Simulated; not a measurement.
**H_i (bond centre, by Se) (+1) in a 40-atom cell of Al2Se3 (Cc)**

One charge state (+1) of a hydrogen interstitial in Al2Se3 (Cc), run in a cell of 40 host atoms with 1 H put in.

Method: plane-wave PAW DFT, PBEsol; relaxation and single points of a defect supercell at fixed charge in a uniform background.

### Step 1. Set-up

The cell holds 41 atoms: 16 Al, 24 Se and 1 H. Its edges and angles: a = 9.927 Å, b = 10.085 Å, c = 13.456 Å, α = 47.3°, β = 89.6°, γ = 84.5°. It derives from Al2Se3 (space group Cc). Nearest the centre at fractional (0.111, 0.829, 0.402): H41 at 0.00 Å, Al9 at 1.20 Å, Se33 at 1.23 Å, Al13 at 2.94 Å, Se40 at 3.02 Å, Se18 at 3.03 Å, Al1 at 3.04 Å, Se27 at 3.04 Å. The cell carries charge +1.

Known beforehand: the electronic dielectric constant, principal values (6.18, 6.31, 6.52), and the static one, principal values (8.19, 8.81, 12.78), computed on the host (DFPT, PBEsol).

The cell's shortest repeat is 9.9 Å.

### Step 2. Relaxing the atoms, PBEsol

The atoms start from small random displacements. Forces are taken at one point at (¼, ¼, ¼). The cell holds 1 electron fewer than the neutral one, with a uniform background that keeps it neutral on the whole.

qp1.relax/input.yaml

```yaml
crystal:
  lattice:
    - [-3.76985379, 6.70194913, 6.27891966]
    - [7.89843507, 0.0, 6.27018647]
    - [11.66828885, 6.70194913, -0.00873319]
  atoms:
    - { symbol: Al, position: [0.15875802, 0.71339016, 0.24542639] }
    - { symbol: Al, position: [0.15875802, 0.71339016, 0.74542639] }
    - { symbol: Al, position: [0.65875802, 0.21339016, 0.24542639] }
    - { symbol: Al, position: [0.65875802, 0.21339016, 0.74542639] }
    - { symbol: Al, position: [0.00457361, 0.36757457, 0.09124198] }
    - { symbol: Al, position: [0.00457361, 0.36757457, 0.59124198] }
    - { symbol: Al, position: [0.50457361, 0.86757457, 0.09124198] }
    - { symbol: Al, position: [0.50457361, 0.86757457, 0.59124198] }
    - { symbol: Al, position: [0.00906318, 0.8754258, 0.42466552] }
    - { symbol: Al, position: [0.00906318, 0.8754258, 0.92466552] }
    - { symbol: Al, position: [0.50906318, 0.3754258, 0.42466552] }
    - { symbol: Al, position: [0.50906318, 0.3754258, 0.92466552] }
    - { symbol: Al, position: [0.32533448, 0.0591545, 0.24093682] }
    - { symbol: Al, position: [0.32533448, 0.0591545, 0.74093682] }
    - { symbol: Al, position: [0.82533448, 0.5591545, 0.24093682] }
    - { symbol: Al, position: [0.82533448, 0.5591545, 0.74093682] }
    - { symbol: Se, position: [0.04462895, 0.96779484, 0.03949166] }
    - { symbol: Se, position: [0.04462895, 0.96779484, 0.53949166] }
    - { symbol: Se, position: [0.54462895, 0.46779484, 0.03949166] }
    - { symbol: Se, position: [0.54462895, 0.46779484, 0.53949166] }
    - { symbol: Se, position: [0.21050834, 0.30191545, 0.20537105] }
    - { symbol: Se, position: [0.21050834, 0.30191545, 0.70537105] }
    - { symbol: Se, position: [0.71050834, 0.80191545, 0.20537105] }
    - { symbol: Se, position: [0.71050834, 0.80191545, 0.70537105] }
    - { symbol: Se, position: [0.37179351, 0.61335278, 0.20921162] }
    - { symbol: Se, position: [0.37179351, 0.61335278, 0.70921162] }
    - { symbol: Se, position: [0.87179351, 0.11335278, 0.20921162] }
    - { symbol: Se, position: [0.87179351, 0.11335278, 0.70921162] }
    - { symbol: Se, position: [0.04078838, 0.44435791, 0.37820649] }
    - { symbol: Se, position: [0.04078838, 0.44435791, 0.87820649] }
    - { symbol: Se, position: [0.54078838, 0.94435791, 0.37820649] }
    - { symbol: Se, position: [0.54078838, 0.94435791, 0.87820649] }
    - { symbol: Se, position: [0.21747768, 0.77831608, 0.38302616] }
    - { symbol: Se, position: [0.21747768, 0.77831608, 0.88302616] }
    - { symbol: Se, position: [0.71747768, 0.27831608, 0.38302616] }
    - { symbol: Se, position: [0.71747768, 0.27831608, 0.88302616] }
    - { symbol: Se, position: [0.36697384, 0.12881992, 0.03252232] }
    - { symbol: Se, position: [0.36697384, 0.12881992, 0.53252232] }
    - { symbol: Se, position: [0.86697384, 0.62881992, 0.03252232] }
    - { symbol: Se, position: [0.86697384, 0.62881992, 0.53252232] }
  supercell: [1, 1, 1]
  defects:
    - { interstitial: { symbol: H, position: [0.110909, 0.829314, 0.40158] } }
total_charge: 1
basis:
  ecutwfc: 420
  xc_grid: 2
hamiltonian:
  xc: pbesol
kpoints:
  mp_grid: { grid: [1, 1, 1], shift: [0.25, 0.25, 0.25] }
scf:
  occupations: { method: fixed }
  max_iter: 80
output:
  forces: true
  charged_corrections:
    epsilon: [[6.2, 0.0, -0.07], [0.0, 6.31, 0.0], [-0.07, 0.0, 6.5]]
    static_epsilon: [[8.77, 0.0, -1.53], [0.0, 8.81, 0.0], [-1.53, 0.0, 12.2]]
relax:
  f_tol: 0.02
  max_steps: 80
  random_displacement: { seed: 6950 }
checkpoint:
  write: "../qp1.relax.run"
  compress: false
  write_wavefunctions: true
  write_every: 100000
```

Launch:

```console
> dft run input.yaml --threads 4 --pin off --max-ram 6594MiB --backend cpu --events-out ev --progress --plain --runs-dir out
```

Numbers of over 12 decimals in the logs are rounded to 6 here.

The program printed:

```text
[... repeated set-up lines and file paths are left out, and long positions are rounded to six places ...]
Engine: dft, aarch64-unknown-linux-gnu
Pseudopotentials: kind: paw
Pseudopotential: Al, paw, valence charge 3, recommended cutoff 420 eV (normal), Al.paw
Pseudopotential: Se, paw, valence charge 16, recommended cutoff 420 eV (normal), Se.paw
Pseudopotential: H, paw, valence charge 1, recommended cutoff 420 eV (normal), H.paw
Functional definition: PBEsol
  exchange = pbesol_x
  correlation = pbesol_c
Crystal: 41 atoms, lattice volume = 981.585 Å³
Basis set: ecut = 420 eV, 19191 PW (Γ), exchange–correlation on 144×144×180 points (8 copies of the dense FFT grid, shifted against one another)
Bands: 260, of which v1, the nominal top of the filled ones, is band 216 counted from 1 (215 counted from 0)
Symmetry: 1 space group operations
k-points: 1
Non-local potential: Al, projectors of the file, l = 0: 2, l = 1: 2, l = 2: 1
Non-local potential: Se, projectors of the file, l = 0: 2, l = 1: 2, l = 2: 3, l = 3: 1
Non-local potential: H, projectors of the file, l = 0: 2, l = 1: 1
PAW form: soft (Blöchl's): semilocal exchange-correlation on the pseudo side does not see the compensation charge
PAW frozen core: Al, regenerated for the run's functional, and the local potential with it (the file was generated under x = pbe(κ = 0.804, μ = 0.219515), c = pbe(β = 0.066725))
PAW frozen core: Se, regenerated for the run's functional, and the local potential with it (the file was generated under x = pbe(κ = 0.804, μ = 0.219515), c = pbe(β = 0.066725))
PAW one-centre angular grid: Al, 110 points (default); XC on 64 Gauss nodes
PAW one-centre angular grid: Se, 590 points (default); XC on 64 Gauss nodes
PAW one-centre angular grid: H, 110 points (default); XC on 64 Gauss nodes
Initial density: superposition of atomic densities (neutral atoms scaled as one to the charged cell's electrons: chi_scale 0, normalization atom), corrected by the library's trained network
Initial wavefunctions: pseudopotential atomic-orbital guess
Functional: x = pbesol(κ = 0.804, μ = 0.123457), c = pbesol(β = 0.046)
SCF iter   1: F=—  HF=-138621.241257 eV  |F-HF|=—  |Δ(HF+E_count)|=         —  Δρ=5.84e-3  dr2=4.95e-1  ethr=1.77e-3  ⟨swp⟩=5.0  Hψ=795  notcnv=0  defer=41
preconditioner: auto → Resta (q_TF=auto, 2.379 Å⁻¹)  ε∞=4.0  [insulator: Δε(μ)=2.051 eV  Ē_g=9.395 eV  n_scr=218 (ndim 8)  ℏωp=16.3 eV  f_vac=0.028  ε∞_Penn≈4.0]
SCF iter   2: F=—  HF=-138621.092773 eV  |F-HF|=—  |Δ(HF+E_count)|=   1.48e-1  Δρ=3.19e-3  dr2=9.59e-2  ethr=1.14e-4  ⟨swp⟩=3.0  Hψ=305  notcnv=0  defer=42
SCF iter   3: F=—  HF=-138621.048152 eV  |F-HF|=—  |Δ(HF+E_count)|=   4.46e-2  Δρ=7.82e-4  dr2=5.43e-3  ethr=2.22e-5  ⟨swp⟩=3.0  Hψ=443  notcnv=0  defer=42
SCF iter   4: F=—  HF=-138621.046569 eV  |F-HF|=—  |Δ(HF+E_count)|=   1.58e-3  Δρ=2.05e-4  dr2=5.78e-4  ethr=1.26e-6  ⟨swp⟩=2.0  Hψ=478  notcnv=0  defer=42
SCF iter   5: F=—  HF=-138621.046489 eV  |F-HF|=—  |Δ(HF+E_count)|=   7.95e-5  Δρ=6.72e-5  dr2=7.03e-5  ethr=1.34e-7  ⟨swp⟩=2.0  Hψ=440  notcnv=0  defer=42
SCF iter   6: F=-138621.046505 eV  HF=-138621.046505 eV  |F-HF|=8.53e-8  |Δ(HF+E_count)|=   1.57e-5  Δρ=2.31e-5  dr2=8.85e-6  ethr=2.31e-9  ⟨swp⟩=4.0  Hψ=912  notcnv=0
SCF 1 converged in 6 iterations: F = -138621.046505 eV  dr2 = 8.85e-6
  greatest PAW one-centre occupation: 1.000 electrons in one spin orbital (limit 2), on the Se atom at site 32 (counted from 0), in its partial waves of l = 2
relax step   1: F+E_penalty+E_count = -138621.04650481 eV  Δ(F+E_penalty+E_count) = +0.000e0 eV  max|allowed force component| = 1.657e1 eV/Å  Δτ_max = 0.0000 Å  (6 SCF iters, dr2 threshold 1.00e-5 eV, accepted)
[... the SCF cycles and remarks between the steps are left out from here to the last step ...]
relax step   2: F+E_penalty+E_count = -138625.03150719 eV  Δ(F+E_penalty+E_count) = -3.985e0 eV  max|allowed force component| = 5.393e0 eV/Å  Δτ_max = 0.1929 Å  (6 SCF iters, dr2 threshold 1.00e-4 eV, accepted)
relax step   3: F+E_penalty+E_count = -138625.64087076 eV  Δ(F+E_penalty+E_count) = -6.094e-1 eV  max|allowed force component| = 4.475e0 eV/Å  Δτ_max = 0.1255 Å  (5 SCF iters, dr2 threshold 1.00e-4 eV, accepted)
relax step   4: F+E_penalty+E_count = -138626.34032710 eV  Δ(F+E_penalty+E_count) = -6.995e-1 eV  max|allowed force component| = 9.573e-1 eV/Å  Δτ_max = 0.1983 Å  (5 SCF iters, dr2 threshold 1.00e-4 eV, accepted)
relax step   5: F+E_penalty+E_count = -138626.48971025 eV  Δ(F+E_penalty+E_count) = -1.494e-1 eV  max|allowed force component| = 4.626e-1 eV/Å  Δτ_max = 0.2000 Å  (5 SCF iters, dr2 threshold 5.73e-5 eV, accepted)
relax step   6: F+E_penalty+E_count = -138626.55605370 eV  Δ(F+E_penalty+E_count) = -6.634e-2 eV  max|allowed force component| = 4.578e-1 eV/Å  Δτ_max = 0.1948 Å  (5 SCF iters, dr2 threshold 1.34e-5 eV, accepted)
relax step   7: F+E_penalty+E_count = -138626.62292344 eV  Δ(F+E_penalty+E_count) = -6.687e-2 eV  max|allowed force component| = 5.314e-1 eV/Å  Δτ_max = 0.2000 Å  (5 SCF iters, dr2 threshold 4.89e-5 eV, accepted)
relax step   8: F+E_penalty+E_count = -138626.70103006 eV  Δ(F+E_penalty+E_count) = -7.811e-2 eV  max|allowed force component| = 3.677e-1 eV/Å  Δτ_max = 0.1962 Å  (4 SCF iters, dr2 threshold 1.00e-4 eV, accepted)
relax step   9: F+E_penalty+E_count = -138626.83064102 eV  Δ(F+E_penalty+E_count) = -1.296e-1 eV  max|allowed force component| = 5.172e-1 eV/Å  Δτ_max = 0.1953 Å  (5 SCF iters, dr2 threshold 6.48e-5 eV, accepted)
relax step  10: F+E_penalty+E_count = -138626.99750781 eV  Δ(F+E_penalty+E_count) = -1.669e-1 eV  max|allowed force component| = 3.755e-1 eV/Å  Δτ_max = 0.1944 Å  (5 SCF iters, dr2 threshold 1.00e-4 eV, accepted)
relax step  11: F+E_penalty+E_count = -138627.07133319 eV  Δ(F+E_penalty+E_count) = -7.383e-2 eV  max|allowed force component| = 4.417e-1 eV/Å  Δτ_max = 0.1933 Å  (5 SCF iters, dr2 threshold 7.44e-5 eV, accepted)
relax step  12: F+E_penalty+E_count = -138627.09505466 eV  Δ(F+E_penalty+E_count) = -2.372e-2 eV  max|allowed force component| = 4.108e-1 eV/Å  Δτ_max = 0.2000 Å  (5 SCF iters, dr2 threshold 1.00e-4 eV, accepted)
relax step  13: F+E_penalty+E_count = -138627.10372545 eV  Δ(F+E_penalty+E_count) = -8.671e-3 eV  max|allowed force component| = 2.003e-1 eV/Å  Δτ_max = 0.1142 Å  (4 SCF iters, dr2 threshold 1.00e-4 eV, accepted)
relax step  14: F+E_penalty+E_count = -138627.13487289 eV  Δ(F+E_penalty+E_count) = -3.115e-2 eV  max|allowed force component| = 1.356e-1 eV/Å  Δτ_max = 0.0702 Å  (5 SCF iters, dr2 threshold 9.54e-6 eV, accepted)
relax step  15: F+E_penalty+E_count = -138627.13945683 eV  Δ(F+E_penalty+E_count) = -4.584e-3 eV  max|allowed force component| = 2.480e-2 eV/Å  Δτ_max = 0.0227 Å  (5 SCF iters, dr2 threshold 4.37e-6 eV, accepted)
SCF iter   1: F=—  HF=-138627.140053 eV  |F-HF|=—  |Δ(HF+E_count)|=         —  Δρ=3.74e-4  dr2=7.67e-4  ethr=1.86e-6  ⟨swp⟩=5.0  Hψ=608  notcnv=0  defer=42
SCF iter   2: F=—  HF=-138627.139948 eV  |F-HF|=—  |Δ(HF+E_count)|=   1.05e-4  Δρ=1.98e-4  dr2=2.00e-4  ethr=1.78e-7  ⟨swp⟩=1.0  Hψ=288  notcnv=0  defer=42
SCF iter   3: F=—  HF=-138627.139923 eV  |F-HF|=—  |Δ(HF+E_count)|=   2.51e-5  Δρ=2.39e-5  dr2=6.13e-6  ethr=4.63e-8  ⟨swp⟩=2.0  Hψ=436  notcnv=0  defer=40
SCF iter   4: F=—  HF=-138627.140178 eV  |F-HF|=—  |Δ(HF+E_count)|=   2.55e-4  Δρ=6.33e-6  dr2=7.67e-7  ethr=1.42e-9  ⟨swp⟩=2.0  Hψ=436  notcnv=0  defer=40
SCF iter   5: F=—  HF=-138627.140178 eV  |F-HF|=—  |Δ(HF+E_count)|=   5.43e-8  Δρ=2.77e-6  dr2=1.09e-7  ethr=2.31e-11  ⟨swp⟩=4.0  Hψ=912  notcnv=0
SCF iter   6: F=-138627.140178 eV  HF=-138627.140178 eV  |F-HF|=4.34e-9  |Δ(HF+E_count)|=   2.99e-8  Δρ=7.10e-7  dr2=9.20e-9  ethr=2.31e-11  ⟨swp⟩=4.0  Hψ=794  notcnv=0
SCF 16 converged in 6 iterations: F = -138627.140178 eV  dr2 = 9.20e-9
relax step  16: F+E_penalty+E_count = -138627.14017764 eV  Δ(F+E_penalty+E_count) = -7.208e-4 eV  max|allowed force component| = 1.135e-2 eV/Å  Δτ_max = 0.0179 Å  (6 SCF iters, accepted)
NSCF: frozen V_eff on 1 k-points
the band table was solved once a step of the walk had ended and its energy, with any forces and stress, was formed, with the checks that follow a solve (1033 applications of the Hamiltonian). They found nothing against the state; [...]
SCF converged after 6 iterations
Free energy (F): -138627.140178 eV
Harris-Foulkes:  -138627.140178 eV  (|F-HF|=4.34e-9)
Internal energy: -138627.140178 eV  (E = F + TS)
E sigma→0 (E₀):  -138627.140178 eV
Fermi energy:    5.910825 eV
--- Per-component energies (eV) ---
  E_band       = -9780.698478
  E_kinetic    = 3224.499101
  E_local      = -64829.798988  (includes V_loc(G=0)·N_el)
  E_nonlocal   = -14068.760801
  E_hartree    = 31767.282216
  E_xc         = -3112.055485
  E_vxc        = -2823.407261  (∫ρ·V_xc dr)
  E_paw        = -52096.419386  (= ΣΔE_a)
  E_vpaw       = 5182.221355  (= ΣTr[D̂ρ^β])
  E_aug_tail   = -0.015523  (compensation charges beyond the density's cutoff)
  E_ewald      = -39536.380347
  E_core_change = 24.509035  (= ΣΔE_core)
  E_smearing   = -0.000000  (= −TS)
  E_closure    = 0.000000  (closes the sum)
  E_deformation_potential = 12.211952  (in the stress; not in F)
  Σ components = -138627.140178   (vs F -138627.140178, Δ=0.00e0)
--- Forces (eV/Å), atoms counted from 1 ---
  atom   1  Al     0.00153965    -0.00129716    -0.00110987
  atom   2  Al    -0.00008134     0.00198504    -0.00374071
  [... 3 atoms left out ...]
  atom   6  Al     0.00067939    -0.00148950     0.00223548
  [... 2 atoms left out ...]
  atom   9  Al     0.00086349    -0.00939250    -0.00191015
  [... 3 atoms left out ...]
  atom  13  Al     0.00210786    -0.00170099    -0.00121489
  [... 4 atoms left out ...]
  atom  18  Se     0.00251290     0.00508614     0.00801426
  [... 2 atoms left out ...]
  atom  21  Se     0.00181063     0.00037838    -0.00219603
  [... 5 atoms left out ...]
  atom  27  Se    -0.00374264     0.00104707    -0.00080671
  [... 5 atoms left out ...]
  atom  33  Se    -0.00128427    -0.00768789     0.00410681
  [... 6 atoms left out ...]
  atom  40  Se    -0.00499807    -0.00148497    -0.00398898
  atom  41  H     -0.00380777     0.01134887    -0.00262292
  max |Σ_I F_I| component: 7.04e-6 eV/Å
--- Charged-cell corrections in eV (Makov–Payne, q = +1.000 e, ε = [[8.770, 0.000, -1.530], [0.000, 8.810, 0.000], [-1.530, 0.000, 12.200]]) ---
  F (periodic)     = -138627.140178  (uncorrected; the corrections below are reported, never added to it)
  E_corr1          = +0.210139  (monopole, q²α_M/2ε̄L, of the cell on which ε is isotropic)
  F Makov-Payne    = -138626.930039  (F + E_corr1; no measured alignment; for a localised charge, not one spread in a band: unchecked)
  no potential alignment in this run, which stands beside a crystal: run the host's input off dft write-host-input, and read the two finished runs by dft place-levels (neither reads a slab, a wire or a sheet, whose cell leaves a vacuum)
--- Band table (eV) ---
  k-point 0: bands = ["-41.9155", "-41.8850", "-41.8389", "-41.7705", [... 252 left out ...] "11.2778", "11.3595", "11.4212", "11.4758"]
--- Relaxed structure (16 steps of the walk, 16 accepted, 0 SCFs on fresh bases) ---
  F+E_penalty+E_count = -138627.14017764 eV   max|allowed force component| = 1.135e-2 eV/Å
  atoms:
    - { symbol: Al, position: [0.165858, 0.707780, 0.241196] }
    - { symbol: Al, position: [0.164615, 0.705208, 0.755923] }
    [... 3 atoms left out ...]
    - { symbol: Al, position: [0.012508, 0.365296, 0.588679] }
    [... 2 atoms left out ...]
    - { symbol: Al, position: [-0.101689, 0.893251, 0.488794] }
    [... 3 atoms left out ...]
    - { symbol: Al, position: [0.323396, 0.061587, 0.233843] }
    [... 4 atoms left out ...]
    - { symbol: Se, position: [0.088194, 0.966212, 0.533161] }
    [... 2 atoms left out ...]
    - { symbol: Se, position: [0.217410, 0.303991, 0.202738] }
    [... 5 atoms left out ...]
    - { symbol: Se, position: [0.867015, 0.103258, 0.236254] }
    [... 5 atoms left out ...]
    - { symbol: Se, position: [0.209613, 0.781375, 0.378536] }
    [... 6 atoms left out ...]
    - { symbol: Se, position: [0.864041, 0.609966, 0.545597] }
    - { symbol: H, position: [0.076573, 0.903302, 0.317360] }
```

The job ended after 2.1 min (4 threads of Arm Neoverse V2, shared host; peak memory 1.7 GiB).

Step by step:

```tsv
step	energy less that of the first step (eV)	largest force component (eV/Å)
1	0.0000	16.5737
2	-3.9850	5.3930
3	-4.5944	4.4750
4	-5.2938	0.9573
5	-5.4432	0.4626
6	-5.5095	0.4578
7	-5.5764	0.5314
8	-5.6545	0.3677
9	-5.7841	0.5172
10	-5.9510	0.3755
11	-6.0248	0.4417
12	-6.0486	0.4108
13	-6.0572	0.2003
14	-6.0884	0.1356
15	-6.0930	0.0248
16	-6.0937	0.0113
```

The atoms that moved most (Å, from the sites as typed, ahead of the random displacement, the mean shift of all atoms taken out):

```tsv
atom	dx	dy	dz	length
Al9	1.305	-0.314	-0.589	1.466
H41	-0.270	-0.796	0.245	0.875
Se24	-0.447	-0.091	0.274	0.533
Se18	-0.252	0.248	0.259	0.439
Se27	0.252	0.148	-0.098	0.309
Al16	-0.116	0.164	-0.215	0.294
Se19	-0.143	-0.096	0.195	0.260
Se36	-0.007	0.143	-0.159	0.214
```

The largest force component ends at 0.0113 eV/Å, within the tolerance of 0.02 eV/Å. The energy fell by 6.09 eV, counted from the randomly displaced start.

Neighbours of H41 at the end:

```tsv
atom	distance (Å)
Se33	1.504
Se27	2.413
Al13	2.845
Al1	2.850
Al9	2.851
Se17	3.352
Se18	3.372
Se40	3.378
Al5	3.400
```

(Continued in part 2 of 2.)

[Logs are printed without paths, hosts, clocks, repeated set-up lines and the standing remarks that a program may print on its own settings, such as how far it seeks lower states.]

[Hosts, paths, dates, database ids (printed as entryN), source tags and the programs' standing remarks are cut or masked in the printed files.]

[A defect's name tells the site on which it was built; relaxed atoms can leave that site.]

[For some hosts the program warned that the k-mesh of the response run may be too coarse for force constants and the static dielectric constant; such warnings are not shown here.]
